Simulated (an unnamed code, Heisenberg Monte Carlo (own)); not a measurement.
**From J_ij to an ordering temperature, by hand: MnSe in P6_3/mmc, not its usual structure**

The couplings of MnSe in P6_3/mmc, not its usual structure come from one DFT run. What ordering temperature do they give in mean field, and can the program's values be reproduced by hand?

Main program and level: unnamed code; PBEsol with U = 4 eV on Mn d; plane-wave spin-polarised DFT, collinear, default PAW files, exchange couplings from one run's states.

In doubt: warnings of the run leave room for a lower electronic state (unnamed code), so energies may not be the lowest and differences between runs may mislead; couplings from runs with rigid moments are approximate, which bears on exchange couplings and what follows from them.

### Step 1. Set-up

The structure is hexagonal, space group P6_3/mmc (No. 194). Conventional cell: a = 3.859 Å, b = 3.859 Å, c = 5.972 Å, α = 90.00°, β = 90.00°, γ = 120.00°. Mn has 6 Se at 2.68 Å and 2 Mn at 2.99 Å nearest. Se has 6 Mn at 2.68 Å nearest. Farther neighbours and most contacts between anions are not listed.

### Step 2. Given

Input file input.yaml:

```yaml
crystal:
  lattice:
    - [3.8593697997, 0.0, 0.0]
    - [-1.9296848998, 3.3423122891, 0.0]
    - [0.0, 0.0, 5.972411]
  atoms:
    - { symbol: Mn, position: [0.0, 0.0, 0.0], spin: 4.4 }
    - { symbol: Mn, position: [0.0, 0.0, 0.5], spin: -4.4 }
    - { symbol: Se, position: [0.66666667, 0.33333333, 0.25] }
    - { symbol: Se, position: [0.33333333, 0.66666667, 0.75] }
magnetization:
  spin_polarized: true
kpoints:
  mp_grid: { grid: [8, 8, 4] }
  band_path:
    path:
      - [0.0, 0.0, 0.0]
      - [0.5, 0.0, 0.0]
      - [0.3333333333, 0.3333333333, 0.0]
      - [0.0, 0.0, 0.0]
      - [0.0, 0.0, 0.5]
      - [0.5, 0.0, 0.5]
      - [0.3333333333, 0.3333333333, 0.5]
    npoints: 11
hamiltonian:
  xc: pbesol
  hubbard:
    sites: [{ species: Mn, l: d, u_eff: 4.0, starting_ns: occupation_matrices }]
    projectors: ortho-atomic
scf:
  occupations: { method: fermi_dirac, width: 0.05 }
  lower_state_search: "off"
output:
  write_bands: true
  eigenstates:
    nscf_kmesh: { grid: [8, 8, 4] }
    top_band: c46
    exchange_couplings: { magnetic: [{ species: Mn }] }
checkpoint:
  read: ground.run
```

Run with:

```
> dft run input.yaml --threads 4 --pin off --max-ram 8192MiB --backend cpu --events-out ev --progress --plain --runs-dir out
```

Numbers of over 12 decimals in the logs are rounded to 6 here.

The log of the run:

```text
[...]
k-point 1 ↑: bands = [... 27 lower, 9.5433, 9.5866, 10.7961, 10.7961, 13.1970, 13.7967, 13.7967, 14.4320, ... 8 higher]
  k-point 2 ↑: bands = [... 27 lower, 9.3178, 9.3178, 11.1126, 11.1126, 12.9781, 13.7108, 13.7108, 14.6782, ... 8 higher]
  k-point 34 ↓: bands = [... 27 lower, 7.5217, 7.5243, 10.2135, 10.4305, 13.6859, 14.2218, 14.3289, 14.5309, ... 8 higher]
Occupation matrices written to <dir>
[key lines of the parts left out:]
SCF converged after 14 iterations
Magnetization: 0.0000 μB (31.0000 up, 31.0000 down)
Free energy (F): -18585.219222 eV
Fermi energy:    11.946797 eV
```

It took 2.5 min on 4 threads of Arm Neoverse V1, shared host; peak memory 1.6 GiB; 9.8 min of CPU time.

This run about the antiferromagnetic state, at constrained moments, gave the couplings below. The convention is E = −Σ J_ij e_i·e_j over ordered pairs of unit vectors, so every pair counts twice and J > 0 favours parallel moments. The Mn atoms that carry the moments see the same couplings, so one of them stands for all; s is +1 for neighbours whose moment is parallel in this state and −1 for opposed ones.

| distance (Å) | neighbours z | s | J (meV) |
| --- | --- | --- | --- |
| 2.99 | 2 | -1 | -15.4 |
| 3.86 | 6 | +1 | -0.141 |
| 4.88 | 12 | -1 | -2.21 |
| 5.97 | 2 | +1 | 0.138 |
| 6.68 | 6 | +1 | -0.0589 |

Shells beyond 6.68 Å are left out: from this cut on the running sum stays, over the next shells, within 2.5 % of the sum out to 11.8 Å, so closeness to the program's value is partly built in; the exercise shows the formula.

### Step 3. The molecular field

In mean field each spin sees h = 2 J₀ m along its own direction, with J₀ = Σ z s J (the 2 comes from counting each pair twice). For classical unit spins m = coth x − 1/x with x = h/k_BT, which is x/3 for small x, so order sets in at k_BT = 2 J₀/3.

| distance (Å) | z × s × J | term (meV) | running J₀ (meV) | 2 J₀/3k_B (K) |
| --- | --- | --- | --- | --- |
| 2.99 | 2 × (-1) × (-15.4) | 30.8 | 30.8 | 238 |
| 3.86 | 6 × (+1) × (-0.141) | -0.846 | 30.0 | 232 |
| 4.88 | 12 × (-1) × (-2.21) | 26.5 | 56.5 | 437 |
| 5.97 | 2 × (+1) × (0.138) | 0.276 | 56.8 | 439 |
| 6.68 | 6 × (+1) × (-0.0589) | -0.353 | 56.4 | 436 |

With k_B = 0.08617 meV/K: T = 2 × 56.40 / (3 × 0.08617) = 436 K. The program, summing all shells, gives 429 K.

### Step 4. A check against total energies

The energy of a collinear order is −Σ z s J a spin, with the signs s of that order. Summed by program over every pair out to 11.8 Å, against the free energies of self-consistent runs at a smearing of 0.05 eV (meV a magnetic atom, above «antiferro +−»; q in fractions of the reciprocal vectors of the smallest cell):

| typed order | from the couplings | self-consistent | largest moment (μB) |
| --- | --- | --- | --- |
| antiferro q=(0,1/2,0) +−−+ | 31.4 | 35.3 | 4.42 |
| antiferro q=(0,1/2,1/2) +−+− | 56.9 | 57.0 | 4.42 |
| antiferro q=(0,0,1/2) +−+− | 55.3 | 57.7 | 4.43 |
| antiferro q=(0,1/2,0) +−+− | 77.8 | 77.9 | 4.41 |
| ferro ++ | 120 | 136 | 4.50 |

### Step 5. Outcome

- J₀ from the table: 56.4 meV
- mean-field temperature by hand: 436 K
- mean-field temperature of the program: 429 K

In words: The table gives J₀ = 56.4 meV and a mean-field temperature of 436 K, 1.8 % from the program's value. Summed by distance, the neighbours at 2.99 Å support the order most, with 30.8 meV. The couplings miss the energies of the other orders by up to 12 %; leaving out the last 1 Å of pairs moves the sums by up to 0.447 meV. Fluctuations lower the estimate: 292 K by Tyablikov, 294 K by Monte Carlo (own code), smoothed heat-capacity peak and 323 K by its susceptibility peak, against 429 K in mean field.

To bear in mind: In sibling runs with other settings (the kind of rotation, the Hubbard U, the functional and Hund's J; 2 of 7 at rigid moments) the mean-field temperature, where this order stays the lowest by its couplings, runs from 317 to 831 K. This exercise is set only for crystals whose listed pairs give the program's mean-field value within 4 %, so that agreement is no test of the method. Temperatures are for classical spins of fixed length. The cell is a computed entry of a database, at its computed volume; whether it is the phase that this substance takes at low temperature was not checked, so the results belong to this structure alone. The program's own search for lower states was off in the run that this rests on.

[Logs and program files are shortened in this print: banners, set-up blocks, solver, clock and traceback lines can be left out without a mark of their own.]

[Logs are printed without paths, hosts, clocks, repeated set-up lines and the standing remarks that a program may print on its own settings, such as how far it seeks lower states.]

[Hosts, paths, dates, database ids (printed as entryN), source tags and the programs' standing remarks are cut or masked in the printed files.]

[Where a cell is said to come from a database of computed structures, the database is the Materials Project.]
